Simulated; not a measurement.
# From HSE06 to G0W0: Nb2Sn2O7 (Fd-3m), part 2 of 2

How far does one-shot GW move the HSE06 gap of Nb2Sn2O7 (Fd-3m)?

HSE06, then G0W0 on it, plane waves, PAW. Known limits of the many-body steps: finite bands, screening cutoff and k mesh; no spin-orbit coupling in G0W0.

So far. Step 2 (The starting point: HSE06): Over mesh and listed points the gap is 1.481 eV, from k = (0.500, 0.500, 0.500) to k = Γ. The least direct gap found is 1.726 eV, at k = (0.500, 0.500, 0.500).

In doubt: masses and optical values from hybrid runs of this build are listed as unsure (step 3), which bears on the screening that GW takes from such a start.

### Step 3. One-shot GW

G0W0 replaces the xc potential by a self-energy built once from the orbitals of the start. Levels are corrected in the window of bands that the input names, at points of the mesh.

This step: G0W0 on HSE06, plane waves, PAW.

Contents of input.yaml:

```yaml
crystal:
  lattice:
    - [0.0, 5.380295, 5.380295]
    - [5.380295, 0.0, 5.380295]
    - [5.380295, 5.380295, 0.0]
  atoms:
    - { symbol: Nb, position: [0.125, 0.125, 0.125] }
    - { symbol: Nb, position: [0.625, 0.125, 0.125] }
    - { symbol: Nb, position: [0.125, 0.125, 0.625] }
    - { symbol: Nb, position: [0.125, 0.625, 0.125] }
    - { symbol: Sn, position: [0.625, 0.625, 0.125] }
    - { symbol: Sn, position: [0.625, 0.625, 0.625] }
    - { symbol: Sn, position: [0.125, 0.625, 0.625] }
    - { symbol: Sn, position: [0.625, 0.125, 0.625] }
    - { symbol: O, position: [0.061003, 0.438997, 0.061003] }
    - { symbol: O, position: [0.061003, 0.061003, 0.438997] }
    - { symbol: O, position: [0.811003, 0.188997, 0.811003] }
    - { symbol: O, position: [0.061003, 0.438997, 0.438997] }
    - { symbol: O, position: [0.188997, 0.811003, 0.188997] }
    - { symbol: O, position: [0.438997, 0.061003, 0.061003] }
    - { symbol: O, position: [0.188997, 0.188997, 0.811003] }
    - { symbol: O, position: [0.188997, 0.811003, 0.811003] }
    - { symbol: O, position: [0.75, 0.75, 0.75] }
    - { symbol: O, position: [0.811003, 0.188997, 0.188997] }
    - { symbol: O, position: [0.438997, 0.438997, 0.061003] }
    - { symbol: O, position: [0.811003, 0.811003, 0.188997] }
    - { symbol: O, position: [0.5, 0.5, 0.5] }
    - { symbol: O, position: [0.438997, 0.061003, 0.438997] }
kpoints:
  mp_grid: { grid: [2, 2, 2] }
hamiltonian:
  xc: hse06
scf:
  occupations: { method: fixed }
gw:
  n_empty_bands: 432
  ecut_chi: 72
  qp_bands: [v4, c4]
  qp_kpoints: band_edges
  screening: { model: contour_deformation }
```

Command:

```
dft run input.yaml --threads 24 --pin off --max-ram 82944MiB --backend cuda --events-out ev --progress --plain --runs-dir out --devices 1 --max-vram 78GiB
```

Numbers of over 12 decimals in the logs are rounded to 6 here.

What it wrote:

```text
GPUs: using 1 of 1 available (devices: 1).
[...]
Crystal: 22 atoms, lattice volume = 311.493 Å³
Basis set: ecut = 420 eV, 6081 PW (Γ)
Bands: 118, of which v1, the nominal top of the filled ones, is band 96 counted from 1 (95 counted from 0)
Symmetry: 48 space group operations
[...]
k-points: 3 of 8
[...]
SCF iter   1: F=—  HF=-50261.029771 eV  |F-HF|=—  |Δ(HF+E_count)|=         —  Δρ=6.53e-3  dr2=2.84e-1  ethr=1.77e-3  ⟨swp⟩=6.0  Hψ=1596  notcnv=0
[...]
SCF iter   2: F=—  HF=-50261.093417 eV  |F-HF|=—  |Δ(HF+E_count)|=   6.36e-2  Δρ=1.27e-2  dr2=7.22e-1  ethr=1.48e-4  ⟨swp⟩=5.0  Hψ=1038  notcnv=0
[...]
SCF iter   6: F=-50260.979213 eV  HF=-50260.979237 eV  |F-HF|=2.41e-5  |Δ(HF+E_count)|=   2.53e-5  Δρ=1.29e-4  dr2=4.20e-5  ethr=1.39e-7  ⟨swp⟩=3.0  Hψ=862  notcnv=0
SCF 1 stopped early in 6 iterations: F = -50260.979213 eV  dr2 = 4.20e-5
[...]
Frozen-core exchange: fock
[...]
hybrid outer 1: dexx = +1.143e-1 eV, tail = 5.62e-4 eV
[...]
SCF 3 converged in 6 iterations: F = -50280.821104 eV  dr2 = 5.18e-9
[...]
guard bands above this table: 11 of the run's 118 bands. The solve was not asked for them (output.publish_guard_bands: true or output.eigenvalues: true publishes all)
--- G₀W₀: contour deformation, 7 samples at zero and on the imaginary axis and 2 off it, 8 q-points, 432 empty bands' worth ---
  eigenvalues of the whole cell's RPA ε∞ on this k-mesh (on a slab, of 1 + 4πα/V) = 8.0925, 8.0925, 8.0925; static W/v taken at q = 0 is 0.123571
  bands read: the sum over 528 bands ends inside a degenerate multiplet in 1 slot, whose members it reads at an even weight; the widest, k=0: bands 527 to 529 (counted from 1) at 2/3 each
  gw.qp_kpoints: band_edges: 3 of 3 stored k-points solved, in 1 pass; an edge of the gap read off the rows below is read off those points alone
    ik  band        ε_KS         Σx   Σc(E_QP)       V_xc       Z   E_QP_lin       E_QP  E_QP is
     0    93      6.1748   -25.7824     4.6882   -21.8485  0.7324     6.9203     6.9291  root
     0    94      9.1656   -21.4842     2.5679   -19.2749  0.7520     9.5214     9.5243  root
     0    95      9.1656   -21.4842     2.5679   -19.2749  0.7520     9.5214     9.5243  root
     0    96      9.1656   -21.4842     2.5679   -19.2749  0.7520     9.5214     9.5243  root
     0    97     10.8971   -13.5287    -4.7623   -18.8930  0.7546    11.5113    11.4991  root
     0    98     10.8971   -13.5287    -4.7623   -18.8930  0.7546    11.5113    11.4991  root
     0    99     11.2489   -13.5171    -4.9917   -19.1051  0.7496    11.8579    11.8452  root
     0   100     11.2489   -13.5171    -4.9917   -19.1051  0.7496    11.8579    11.8452  root
     1    93      7.7088   -21.5894     2.6811   -19.2603  0.7494     8.0580     8.0609  root
     1    94      8.3192   -20.6866     2.5066   -18.4823  0.7427     8.6184     8.6216  root
     1    95      9.4162   -21.3964     2.3148   -19.4539  0.7574     9.7857     9.7884  root
     1    96      9.4162   -21.3964     2.3148   -19.4539  0.7574     9.7857     9.7884  root
     1    97     11.1421   -13.3916    -4.6866   -18.6559  0.7502    11.7320    11.7198  root
     1    98     11.1421   -13.3916    -4.6866   -18.6559  0.7502    11.7320    11.7198  root
     1    99     11.1691   -13.0659    -4.7732   -18.3899  0.7498    11.7310    11.7199  root
     1   100     11.3631   -12.9871    -5.0361   -18.5708  0.7478    11.9219    11.9107  root
     2    93      8.0804   -20.8975     2.3971   -18.8106  0.7424     8.3859     8.3906  root
     2    94      8.0804   -20.8975     2.3971   -18.8106  0.7424     8.3859     8.3906  root
     2    95      9.3846   -21.0308     2.1813   -19.2006  0.7585     9.7331     9.7356  root
     2    96      9.3846   -21.0308     2.1813   -19.2006  0.7585     9.7331     9.7356  root
     2    97     11.1184   -12.8010    -4.7602   -18.0950  0.7522    11.6623    11.6521  root
     2    98     11.1184   -12.8010    -4.7602   -18.0950  0.7522    11.6623    11.6521  root
     2    99     11.3987   -13.1965    -4.8872   -18.6314  0.7450    11.9583    11.9464  root
     2   100     11.3987   -13.1965    -4.8872   -18.6314  0.7450    11.9583    11.9464  root
```

Wall time 16 s (1 × NVIDIA GB200 (shared by 2 runs) with 24 threads of Arm Neoverse V2, shared host); peak memory 2.1 GiB.

This step gave:

```
bands summed                                    : 528
RPA ε∞ on this mesh (eigenvalues)               : 8.092, 8.092, 8.092
plane waves in the screening matrix             : 411
q-points in the mesh                            : 8
G0W0 gap over the corrected points              : 1.711 eV
k of the valence top                            : 0, 0, -0.5
k of the conduction bottom                      : 0, 0, 0
starting gap on the mesh                        : 1.481 eV
Z at the valence top                            : 0.7574
Z at the conduction bottom                      : 0.7546
least direct G0W0 gap over the corrected points : 1.917 eV
```

Over all 3 irreducible mesh points the G0W0 gap is 1.711 eV, from k = (0.000, 0.000, -0.500) to k = Γ. The HSE06 gap of this run on the mesh is 1.481 eV. The two states that bound the G0W0 gap lie that far apart at the start, so the correction of the gap is 1.711 − 1.481 = +0.230 eV.

Labels follow the order of the start: v1 is the top filled band, c1 the lowest empty one; levels that stay degenerate share a row, the window can cut a multiplet, doubted levels are not marked in this list, bands outside the window were not corrected, and the list may be a part of the corrected levels. Levels before and after the correction, in eV, zero at the valence-band top of each column:

```
       conduction bottom  valence top
HSE06               1.48         0.00
 G0W0               1.71         0.00
```

```
                  level  occupation  energy (eV)
HSE06           Γ v3-v1           2       -0.251
HSE06           Γ c1-c2           0        1.481
HSE06              Γ c3           0        1.833
HSE06     (0 0 -0.5) v3           2       -1.097
HSE06  (0 0 -0.5) v2-v1           2        0.000
HSE06  (0 0 -0.5) c1-c2           0        1.726
HSE06     (0 0 -0.5) c3           0        1.753
 G0W0           Γ v3-v1           2       -0.264
 G0W0           Γ c1-c2           0        1.711
 G0W0              Γ c3           0        2.057
 G0W0     (0 0 -0.5) v3           2       -1.167
 G0W0  (0 0 -0.5) v2-v1           2        0.000
 G0W0  (0 0 -0.5) c1-c2           0        1.931
 G0W0     (0 0 -0.5) c3           0        1.931
```

The parts of the quasiparticle energy for the two states that bound the G0W0 gap, in eV on the run's own scale (QP = start + Σx + Σc − Vxc, with Σc at the quasiparticle energy):

```
             edge                       k  band   start       Σx      Σc      Vxc      Z      QP
      valence top  (0.000, 0.000, -0.500)    95   9.416  −21.396   2.315  −19.454  0.757   9.788
conduction bottom                       Γ    97  10.897  −13.529  −4.762  −18.893  0.755  11.499
```

For a hybrid start, Vxc holds its share of exact exchange.

### Step 4. The runs together

Each gap is the least one over the points named; times are wall times on shared hosts, not benchmarks. A G0W0 time includes the run's own self-consistent start. Runs with listed points see these and the mesh alone, so an edge that moves elsewhere is missed. Symmetry makes (0.500, 0.500, 0.500) and (0.000, 0.000, -0.500) one point.

```
     level   mesh       files, cutoff  bands summed, screening                         points  gap (eV)             valence top  conduction bottom  least direct gap (eV)   time
     HSE06  2×2×2  soft_2 PAW, 420 eV                        -         mesh and listed points     1.481   (0.500, 0.500, 0.500)                  Γ                  1.726  7.8 s
G0W0@HSE06  2×2×2  soft_2 PAW, 420 eV               528, 72 eV  all 3 irreducible mesh points     1.711  (0.000, 0.000, -0.500)                  Γ                  1.917   16 s
```

Computed less measured, in eV, for the reports listed at the start; nothing is added to the computed values:

```
                         row  computed (eV)  2.6 eV (2022)
                  HSE06, gap          1.481         −1.119
             G0W0@HSE06, gap          1.711         −0.889
G0W0@HSE06, least direct gap          1.917         −0.683
```

### Step 5. Results

```json
{"HSE06 gap over mesh and listed points": "1.481 eV, from k = (0.500, 0.500, 0.500) to k = Γ", "G0W0@HSE06 gap over all 3 irreducible mesh points": "1.711 eV, from k = (0.000, 0.000, -0.500) to k = Γ", "GW settings": "2×2×2 mesh, 432 empty bands, screening to 72 eV", "known limits": "finite bands, screening cutoff and k mesh; no spin-orbit coupling in G0W0"}
```

**Reading.** Over all 3 irreducible mesh points the G0W0 gap is 1.711 eV, from k = (0.000, 0.000, -0.500) to k = Γ. The HSE06 gap of this run on the mesh is 1.481 eV. The two states that bound the G0W0 gap lie that far apart at the start, so the correction of the gap is 1.711 − 1.481 = +0.230 eV. The valence state moves by 9.788 − 9.416 = +0.372 eV and the conduction state by 11.499 − 10.897 = +0.602 eV, on the run's own scale; how far single levels stand from their limit in bands is not shown. Both edges that HSE06 shows over mesh and listed points lie at k points where levels were corrected. Levels at other points were not corrected, so a lower G0W0 gap elsewhere in the zone is not ruled out. No second run with other bands and screening cutoff is shown, so the distance to the basis limit is not known. On another start, G0W0@LDA runs of this series (2×2×2 mesh, soft_2 PAW; not shown as steps) give 1.891 eV with 248 bands and 36 eV, 1.538 eV with 528 bands and 72 eV and 1.607 eV with 1025 bands and 120 eV. The program doubts an edge level of G0W0@LDA with 528 bands (2×2×2, soft_2 PAW). G0W0 on other starts in this series, not shown as steps and not all at these settings: 1.538 eV on LDA (2×2×2, soft_2 PAW, 528 bands, 72 eV) and 1.942 eV on PBE0 (2×2×2, soft_2 PAW, 528 bands, 72 eV). The program doubts an edge level of G0W0@LDA with 528 bands (2×2×2, soft_2 PAW). Two runs of this series at another level, not shown as steps, test spin-orbit coupling. LDA+SOC against LDA: 0.936 − 0.939 = −0.003 eV, with the same mesh, set of files (read in its fully relativistic form for the spin-orbit run) and cutoff, and both edges at the same k points. The spin-orbit run sees mesh and listed points alone, so its gap is an upper bound: the coupling can move an edge off these points, and the change over the zone, its sign included where it is small, is not known. What spin-orbit coupling does to the G0W0 levels was not computed, so no sum with the G0W0 gap is formed. Against experiment, G0W0@HSE06 at 1.711 eV lies −0.889 eV from 2.6 eV (2022). The differences hold parts that these runs do not separate: finite bands, cutoffs and mesh, points of the zone that were not corrected, the start of G0W0, spin-orbit coupling missing from it, static nuclei, no electron-hole attraction, a cell that is not a measured one, and what each experiment reads as the gap. How much each gives is not known from the steps shown. The G0W0 runs are scalar-relativistic. No pair of G0W0 runs that differ in the mesh alone is shown (2×2×2 is a supercell whose nearest images lie 15 Å apart), so the error from the mesh is not known here. G0W0 is shown with one set of atomic data (soft_2 PAW), so the error from the files is not known here.

[Paths, hosts, dates, memory and timing lines, banners, echoed tables and standing remarks are left out of the program output.]

[Logs are printed without paths, hosts, clocks, repeated set-up lines and the standing remarks that a program may print on its own settings, such as how far it seeks lower states.]

[Runs of the session that timed out or met a known fault of the program may be left out.]

[Cells called generated may have been cut or substituted from an entry of the Crystallography Open Database or the Materials Project.]

[Hosts, paths, dates, database ids (printed as entryN), source tags and the programs' standing remarks are cut or masked in the printed files.]

[Where an RPA ε∞ is given, it is that of the G0W0 mesh and is not shown converged in it. Names of k-points follow the symmetry that the program found, which can be lower than the space group named. Band edges on a path are those of the sampled points; other points can move an edge, and change direct to indirect where valleys lie close.]

[Hybrid gaps are those of their k-mesh and are not shown converged in it.]
